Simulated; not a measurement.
# SiC (F-43m): N_C, q = −1

How does the lattice of SiC (F-43m) respond to N_C at charge −1, and which states lie at the filling edge? The model is a cell of 54 host atoms with 1 C taken out and 1 N put in.

Calculated with an electronic-structure code; plane-wave PAW DFT, r2SCAN; relaxation and single points of a defect supercell at fixed charge in a uniform background.

## Step 1: Starting point

The cell holds 54 atoms: 27 Si, 26 C and 1 N. Cell: a = 9.242 Å, b = 9.242 Å, c = 9.242 Å, α = 60.0°, β = 60.0°, γ = 60.0°. It derives from SiC (space group F-43m). Nearest the centre at fractional (0.417, 0.417, 0.417): N28 at 0.00 Å, Si29 at 1.89 Å, Si33 at 1.89 Å, Si45 at 1.89 Å, Si27 at 1.89 Å, C46 at 3.08 Å, C34 at 3.08 Å, C16 at 3.08 Å. The cell carries charge −1.

Structure file:

```xyz
54
Lattice="0.0000 6.5349 6.5349 6.5349 0.0000 6.5349 6.5349 6.5349 0.0000" Properties=species:S:1:pos:R:3 pbc="T T T"
Si    0.0000    0.0000    0.0000
C     1.0891    1.0891    1.0891
Si    2.1783    2.1783    0.0000
C     3.2674    3.2674    1.0891
Si    4.3566    4.3566    0.0000
C     5.4457    5.4457    1.0891
Si    2.1783    0.0000    2.1783
C     3.2674    1.0891    3.2674
Si    4.3566    2.1783    2.1783
C     5.4457    3.2674    3.2674
Si    6.5349    4.3566    2.1783
C     7.6240    5.4457    3.2674
Si    4.3566    0.0000    4.3566
C     5.4457    1.0891    5.4457
Si    6.5349    2.1783    4.3566
C     7.6240    3.2674    5.4457
Si    8.7132    4.3566    4.3566
C     9.8023    5.4457    5.4457
Si    0.0000    2.1783    2.1783
C     1.0891    3.2674    3.2674
Si    2.1783    4.3566    2.1783
C     3.2674    5.4457    3.2674
Si    4.3566    6.5349    2.1783
C     5.4457    7.6240    3.2674
Si    2.1783    2.1783    4.3566
C     3.2674    3.2674    5.4457
Si    4.3566    4.3566    4.3566
N     5.4457    5.4457    5.4457
Si    6.5349    6.5349    4.3566
C     7.6240    7.6240    5.4457
Si    4.3566    2.1783    6.5349
C     5.4457    3.2674    7.6240
Si    6.5349    4.3566    6.5349
C     7.6240    5.4457    7.6240
Si    8.7132    6.5349    6.5349
C     9.8023    7.6240    7.6240
Si    0.0000    4.3566    4.3566
C     1.0891    5.4457    5.4457
Si    2.1783    6.5349    4.3566
C     3.2674    7.6240    5.4457
Si    4.3566    8.7132    4.3566
C     5.4457    9.8023    5.4457
Si    2.1783    4.3566    6.5349
C     3.2674    5.4457    7.6240
Si    4.3566    6.5349    6.5349
C     5.4457    7.6240    7.6240
Si    6.5349    8.7132    6.5349
C     7.6240    9.8023    7.6240
Si    4.3566    4.3566    8.7132
C     5.4457    5.4457    9.8023
Si    6.5349    6.5349    8.7132
C     7.6240    7.6240    9.8023
Si    8.7132    8.7132    8.7132
C     9.8023    9.8023    9.8023
```

Known beforehand: the electronic dielectric constant, 7.06, and the static one, 10.43, computed on the host (DFPT, PBEsol, on the r2SCAN cell), and a cell off the functional's own equilibrium shifts the ionic part.

The cell's shortest repeat is 9.2 Å.

## Step 2: Geometry, r2SCAN

Random displacements of about 0.05 Å break the site symmetry at the start, so that the relaxation can reach a distorted minimum if there is one. Forces are taken on a 2×2×2 shifted mesh. The cell holds 1 electron more than the neutral one, with a uniform background that keeps it neutral on the whole.

Input file qm1.relax/input.yaml:

```yaml
crystal:
  lattice:
    - [0.0, 2.17829624, 2.17829624]
    - [2.17829624, 0.0, 2.17829624]
    - [2.17829624, 2.17829624, 0.0]
  atoms:
    - { symbol: Si, position: [0.0, 0.0, 0.0] }
    - { symbol: C, position: [0.25, 0.25, 0.25] }
  supercell: [3, 3, 3]
  defects: [{ substitution: { at: 27, symbol: "N" } }]
total_charge: -1
basis:
  ecutwfc: 500
  xc_grid: 2
hamiltonian:
  xc: r2scan
  pseudopotentials: { kind: paw, paw: { folder: soft_1 } }
kpoints:
  mp_grid: { grid: [2, 2, 2], shift: [0.5, 0.5, 0.5] }
scf:
  occupations: { method: fixed }
  max_iter: 60
output:
  forces: true
  charged_corrections: { epsilon: 7.06, static_epsilon: 10.43 }
relax:
  f_tol: 0.02
  max_steps: 80
  random_displacement: { amplitude: 0.05, seed: 9415 }
checkpoint:
  write: "../qm1.relax.run"
  compress: false
  write_wavefunctions: true
  write_every: 100000
```

Started as:

```sh
$ dft run input.yaml --threads 4 --pin off --max-ram 7536MiB --backend cpu --events-out ev --progress --plain --runs-dir out
```

Numbers of over 12 decimals in the logs are rounded to 6 here.

The program printed:

```text
[... repeated set-up lines and file paths are left out, and long positions are rounded to six places ...]
Engine: dft, x86_64-unknown-linux-gnu
Pseudopotentials: kind: paw
Pseudopotential: Si, paw, valence charge 4, recommended cutoff 500 eV (meta_gga), soft_1/Si.paw
Pseudopotential: C, paw, valence charge 4, recommended cutoff 500 eV (meta_gga), soft_1/C.paw
Pseudopotential: N, paw, valence charge 5, recommended cutoff 500 eV (meta_gga), soft_1/N.paw
Functional definition: r2SCAN
  parameter k0 = 0.174
  parameter k1 = 0.065
  parameter a1 = 4.9479
  exchange = r2scan_x(k0 = k0, k1 = k1, a1 = a1)
  correlation = r2scan_c
Crystal: 54 atoms, lattice volume = 558.142 Å³
Basis set: ecut = 500 eV, 14163 PW (Γ), exchange–correlation on 144×144×144 points (8 copies of the dense FFT grid, shifted against one another)
Bands: 163, of which v1, the nominal top of the filled ones, is band 109 counted from 1 (108 counted from 0)
Symmetry: 1 space group operations
k-points: 4 of 8 (time reversal used)
Non-local potential: Si, projectors of the file, l = 0: 2, l = 1: 2, l = 2: 1
Non-local potential: C, projectors of the file, l = 0: 2, l = 1: 2, l = 2: 1
Non-local potential: N, projectors of the file, l = 0: 2, l = 1: 2, l = 2: 1
PAW form: soft (Blöchl's): semilocal exchange-correlation on the pseudo side does not see the compensation charge
PAW frozen core: Si, regenerated for the run's functional (the file was generated under x = pbe(κ = 0.804, μ = 0.219515), c = pbe(β = 0.066725))
PAW frozen core: C, regenerated for the run's functional (the file was generated under x = pbe(κ = 0.804, μ = 0.219515), c = pbe(β = 0.066725))
PAW frozen core: N, regenerated for the run's functional (the file was generated under x = pbe(κ = 0.804, μ = 0.219515), c = pbe(β = 0.066725))
PAW one-centre angular grid: Si, 302 points (default); XC on 160 Gauss nodes
PAW one-centre angular grid: C, 302 points (default); XC on 219 of its mesh's 2255 points in the sphere
PAW one-centre angular grid: N, 302 points (default); XC on 160 Gauss nodes
Initial density: superposition of atomic densities (chi_scale 0.1, normalization cell, long waves kept (reshape's long-wave potential 0.17 eV rms))
Initial wavefunctions: pseudopotential atomic-orbital guess
Functional: x = r2scan, c = r2scan; τ floored in thin density (d = 2e-4 eV/Å³)
SCF iter   1: F=—  HF=-24215.398830 eV  |F-HF|=—  |Δ(HF+E_count)|=         —  Δρ=1.30e-1  dr2=1.22e2  dr2_τ=1.36e1  ethr=3.10e-3  ⟨swp⟩=5.0  Hψ=2277  notcnv=0  defer=208
preconditioner: auto → Resta (q_TF=auto, 2.333 Å⁻¹)  ε∞=3.9  [insulator: Δε(μ)=0.033 eV  Ē_g=13.648 eV  n_scr=112 (ndim 8)  ℏωp=23.2 eV  f_vac=0.000  ε∞_Penn≈3.9]
SCF iter   2: F=—  HF=-24185.363682 eV  |F-HF|=—  |Δ(HF+E_count)|=    3.00e1  Δρ=4.87e-2  dr2=1.30e1  dr2_τ=1.34e0  ethr=3.10e-3  ⟨swp⟩=3.5  Hψ=1488  notcnv=0  defer=205
SCF iter   3: F=—  HF=-24185.637383 eV  |F-HF|=—  |Δ(HF+E_count)|=   2.74e-1  Δρ=1.86e-2  dr2=1.24e0  dr2_τ=4.67e-2  ethr=3.10e-3  ⟨swp⟩=3.0  Hψ=1137  notcnv=0  defer=208
SCF iter   4: F=—  HF=-24185.884190 eV  |F-HF|=—  |Δ(HF+E_count)|=   2.47e-1  Δρ=3.33e-3  dr2=5.52e-2  dr2_τ=1.10e-2  ethr=5.69e-4  ⟨swp⟩=2.0  Hψ=792  notcnv=0  defer=208
SCF iter   5: F=—  HF=-24185.876286 eV  |F-HF|=—  |Δ(HF+E_count)|=   7.90e-3  Δρ=9.66e-4  dr2=3.89e-3  dr2_τ=6.80e-4  ethr=2.53e-5  ⟨swp⟩=2.8  Hψ=908  notcnv=0  defer=208
SCF iter   6: F=—  HF=-24185.876454 eV  |F-HF|=—  |Δ(HF+E_count)|=   1.68e-4  Δρ=2.48e-4  dr2=3.29e-4  dr2_τ=2.09e-5  ethr=1.79e-6  ⟨swp⟩=2.0  Hψ=1096  notcnv=0  defer=208
SCF iter   7: F=—  HF=-24185.876580 eV  |F-HF|=—  |Δ(HF+E_count)|=   1.26e-4  Δρ=5.65e-5  dr2=1.48e-5  dr2_τ=9.44e-7  ethr=1.51e-7  ⟨swp⟩=2.0  Hψ=895  notcnv=0  defer=208
SCF iter   8: F=-24185.876587 eV  HF=-24185.876587 eV  |F-HF|=2.08e-7  |Δ(HF+E_count)|=   7.00e-6  Δρ=1.35e-5  dr2=1.08e-6  dr2_τ=1.05e-7  ethr=4.59e-9  ⟨swp⟩=4.2  Hψ=1869  notcnv=0
SCF 1 converged in 8 iterations: F = -24185.876587 eV  dr2 = 1.08e-6
  greatest PAW one-centre occupation: 0.805 electrons in one spin orbital (limit 2), on the N atom at site 27 (counted from 0), in its partial waves of l = 0
relax step   1: F+E_penalty+E_count = -24185.87658704 eV  Δ(F+E_penalty+E_count) = +0.000e0 eV  max|allowed force component| = 2.287e0 eV/Å  Δτ_max = 0.0000 Å  (8 SCF iters, dr2 threshold 1.00e-5 eV, accepted)
[... the SCF cycles and remarks between the steps are left out from here to the last step ...]
relax step   2: F+E_penalty+E_count = -24187.25141880 eV  Δ(F+E_penalty+E_count) = -1.375e0 eV  max|allowed force component| = 1.258e0 eV/Å  Δτ_max = 0.0548 Å  (5 SCF iters, dr2 threshold 1.00e-4 eV, accepted)
relax step   3: F+E_penalty+E_count = -24187.77597965 eV  Δ(F+E_penalty+E_count) = -5.246e-1 eV  max|allowed force component| = 4.821e-2 eV/Å  Δτ_max = 0.0437 Å  (5 SCF iters, dr2 threshold 9.90e-5 eV, accepted)
relax step   4: F+E_penalty+E_count = -24187.77598427 eV  Δ(F+E_penalty+E_count) = -4.620e-6 eV  max|allowed force component| = 4.826e-2 eV/Å  Δτ_max = 0.0000 Å  (4 SCF iters, accepted)
SCF iter   1: F=—  HF=-24187.777058 eV  |F-HF|=—  |Δ(HF+E_count)|=         —  Δρ=2.23e-4  dr2=2.92e-4  dr2_τ=2.40e-4  ethr=3.32e-6  ⟨swp⟩=5.2  Hψ=1300  notcnv=0  defer=208
SCF iter   2: F=—  HF=-24187.777054 eV  |F-HF|=—  |Δ(HF+E_count)|=   3.53e-6  Δρ=1.20e-4  dr2=7.29e-5  dr2_τ=7.52e-7  ethr=1.34e-7  ⟨swp⟩=2.0  Hψ=961  notcnv=0  defer=208
SCF iter   3: F=—  HF=-24187.776818 eV  |F-HF|=—  |Δ(HF+E_count)|=   2.36e-4  Δρ=1.99e-5  dr2=1.44e-6  dr2_τ=1.96e-7  ethr=3.34e-8  ⟨swp⟩=2.0  Hψ=831  notcnv=0  defer=193
SCF iter   4: F=—  HF=-24187.776819 eV  |F-HF|=—  |Δ(HF+E_count)|=   6.29e-7  Δρ=5.65e-6  dr2=1.32e-7  dr2_τ=7.49e-9  ethr=6.60e-10  ⟨swp⟩=2.0  Hψ=895  notcnv=0  defer=193
SCF iter   5: F=-24187.776819 eV  HF=-24187.776819 eV  |F-HF|=1.14e-8  |Δ(HF+E_count)|=   7.85e-8  Δρ=1.79e-6  dr2=1.83e-8  dr2_τ=2.61e-9  ethr=4.59e-11  ⟨swp⟩=4.2  Hψ=1977  notcnv=0
SCF 5 converged in 5 iterations: F = -24187.776819 eV  dr2 = 1.83e-8
relax step   5: F+E_penalty+E_count = -24187.77681918 eV  Δ(F+E_penalty+E_count) = -8.349e-4 eV  max|allowed force component| = 1.535e-2 eV/Å  Δτ_max = 0.0024 Å  (5 SCF iters, accepted)
NSCF: frozen V_eff on 4 k-points
the band table was solved once a step of the walk had ended and its energy, with any forces and stress, was formed, with the checks that follow a solve (3896 applications of the Hamiltonian). They found nothing against the state; [...]
iter 1 solved again at ethr=8.45e-12 eV; its pass at ethr=3.10e-3 eV (dr2=1.84e-8 eV) is discarded
SCF iter   1: F=—  HF=-24187.776819 eV  |F-HF|=—  |Δ(HF+E_count)|=         —  Δρ=1.79e-6  dr2=1.83e-8  dr2_τ=2.61e-9  ethr=8.45e-12  ⟨swp⟩=1.0  Hψ=1820  notcnv=0
SCF iter   2: F=-24187.776819 eV  HF=-24187.776819 eV  |F-HF|=6.22e-10  |Δ(HF+E_count)|=   2.84e-9  Δρ=4.96e-7  dr2=1.26e-9  dr2_τ=4.09e-10  ethr=8.41e-12  ⟨swp⟩=4.0  Hψ=1693  notcnv=0
SCF 6 converged in 2 iterations: F = -24187.776819 eV  dr2 = 1.26e-9
NSCF: frozen V_eff on 4 k-points
the band table was solved once a step of the walk had ended and its energy, with any forces and stress, was formed, with the checks that follow a solve (2460 applications of the Hamiltonian). They found nothing against the state; [...]
SCF converged after 2 iterations
Free energy (F): -24187.776819 eV
Harris-Foulkes:  -24187.776819 eV  (|F-HF|=6.22e-10)
Internal energy: -24187.776819 eV  (E = F + TS)
E sigma→0 (E₀):  -24187.776819 eV
Fermi energy:    11.932248 eV
--- Per-component energies (eV) ---
  E_band       = 686.005865
  E_kinetic    = 3666.098248
  E_local      = -2666.371072  (includes V_loc(G=0)·N_el)
  E_nonlocal   = 1199.849510
  E_hartree    = 908.029633
  E_xc         = -2759.880543
  E_vxc        = -3213.853232  (∫ρ·V_xc dr)
  E_paw        = -16766.148829  (= ΣΔE_a)
  E_vpaw       = -266.578670  (= ΣTr[D̂ρ^β])
  E_aug_tail   = 0.000370  (compensation charges beyond the density's cutoff)
  E_vtau       = 150.801412  (kinetic-family band-sum trace: ∫τ·v_τ [+ j·A + Jᵃ·Aᵃ] dr)
  E_ewald      = -7766.616758
  E_core_change = -2.737379  (= ΣΔE_core)
  E_smearing   = -0.000000  (= −TS)
  E_closure    = 0.000000  (closes the sum)
  E_deformation_potential = -18.055417  (in the stress; not in F)
  Σ components = -24187.776819   (vs F -24187.776819, Δ=0.00e0)
--- Forces (eV/Å), atoms counted from 1 ---
  atom   1  Si    -0.00498138     0.00223742     0.00580643
  atom   2  C      0.00179430     0.00270373    -0.00332472
  [... 9 atoms left out ...]
  atom  12  C      0.00366752     0.00138538    -0.00395130
  [... 3 atoms left out ...]
  atom  16  C     -0.00151251    -0.00070507     0.00426927
  [... 10 atoms left out ...]
  atom  27  Si    -0.00426735     0.00125937    -0.00310876
  atom  28  N     -0.00283303     0.00991672    -0.00162753
  atom  29  Si    -0.01034112     0.00151383     0.00282290
  atom  30  C      0.00213279     0.00208878     0.00511127
  [... 2 atoms left out ...]
  atom  33  Si     0.00280722    -0.01547272     0.00880729
  atom  34  C      0.00296068     0.00372280     0.00265587
  [... 10 atoms left out ...]
  atom  45  Si     0.00339864    -0.00770629    -0.00814883
  atom  46  C      0.00131945     0.00423814     0.00330492
  [... 8 atoms left out ...]
  max |Σ_I F_I| component: 5.83e-3 eV/Å
--- Charged-cell corrections in eV (Makov–Payne, q = -1.000 e, ε = 10.430) ---
  F (periodic)     = -24187.776819  (uncorrected; the corrections below are reported, never added to it)
  E_corr1          = +0.242156  (monopole, q²α_M/2εL)
  F Makov-Payne    = -24187.534663  (F + E_corr1; no measured alignment; for a localised charge, not one spread in a band: unchecked)
  no potential alignment in this run, which stands beside a crystal: run the host's input off dft write-host-input, and read the two finished runs by dft place-levels (neither reads a slab, a wire or a sheet, whose cell leaves a vacuum)
--- Band table (eV) ---
  k-point 0: bands = ["-8.0247", "-6.4549", "-5.5053", "-4.9275", [... 155 left out ...] "17.8344", "18.2703", "18.2703", "18.2926"]
  k-point 1: bands = ["-8.0058", "-6.2051", "-5.8382", "-5.4769", [... 155 left out ...] "17.9243", "17.9549", "17.9585", "18.1589"]
  [... further k-points left out ...]
--- Relaxed structure (5 steps of the walk, 5 accepted, 0 SCFs on fresh bases) ---
  F+E_penalty+E_count = -24187.77681918 eV   max|allowed force component| = 1.535e-2 eV/Å
  atoms:
    - { symbol: Si, position: [2.7608980449423293e-5, -0.001031, 0.000150] }
    - { symbol: C, position: [0.083526, 0.082442, 0.083573] }
    [... 9 atoms left out ...]
    - { symbol: C, position: [0.084637, 0.416243, 0.748976] }
    [... 3 atoms left out ...]
    - { symbol: C, position: [0.084643, 0.747803, 0.417415] }
    [... 10 atoms left out ...]
    - { symbol: Si, position: [0.332027, 0.331005, 0.332116] }
    - { symbol: N, position: [0.416870, 0.415880, 0.416954] }
    - { symbol: Si, position: [0.332020, 0.331030, 0.671448] }
    - { symbol: C, position: [0.417264, 0.416170, 0.749115] }
    [... 2 atoms left out ...]
    - { symbol: Si, position: [0.332122, 0.670107, 0.332227] }
    - { symbol: C, position: [0.417266, 0.747931, 0.417332] }
    [... 10 atoms left out ...]
    - { symbol: Si, position: [0.671420, 0.330993, 0.332116] }
    - { symbol: C, position: [0.749023, 0.416194, 0.417344] }
    [... 8 atoms left out ...]
```

Wall time 1.9 min (4 threads of Intel Xeon Platinum 8259CL at 2.50GHz (Skylake/Cascade Lake), shared host); peak memory 2.8 GiB; 7 min of CPU time.

Step by step:

```csv
step,energy less that of the first step (eV),largest force component (eV/Å)
1,0.0000,2.2870
2,-1.3748,1.2584
3,-1.8994,0.0482
4,-1.8994,0.0483
5,-1.9002,0.0154
```

The atoms that moved most (Å, from the sites as typed, ahead of the random displacement, the mean shift of all atoms taken out):

```
atom      dx      dy      dz  length
Si27  -0.021  -0.021  -0.021   0.036
Si45  -0.021   0.018   0.019   0.034
Si29   0.019   0.018  -0.021   0.033
Si33   0.018  -0.020   0.018   0.032
 C24  -0.003  -0.007   0.009   0.012
 C16  -0.007   0.009  -0.003   0.012
 C40   0.009  -0.007  -0.003   0.012
 C32  -0.003   0.009  -0.007   0.012
```

The largest force component ends at 0.0154 eV/Å, within the tolerance of 0.02 eV/Å. The energy fell by 1.90 eV, counted from the randomly displaced start.

Neighbours of N28 at the end:

```csv
atom,distance (Å)
Si33,1.918
Si29,1.920
Si45,1.921
Si27,1.921
C16,3.069
C32,3.069
C26,3.069
C22,3.069
C10,3.069
C12,3.069
C44,3.070
C24,3.070
C40,3.070
C34,3.072
C30,3.073
C46,3.073
```

[end of part 1 of 2]

[Logs are printed without paths, hosts, clocks, repeated set-up lines and the standing remarks that a program may print on its own settings, such as how far it seeks lower states.]

[Hosts, paths, dates, database ids (printed as entryN), source tags and the programs' standing remarks are cut or masked in the printed files.]

[A defect's name tells the site on which it was built; relaxed atoms can leave that site.]

[For some hosts the program warned that the k-mesh of the response run may be too coarse for force constants and the static dielectric constant; such warnings are not shown here.]
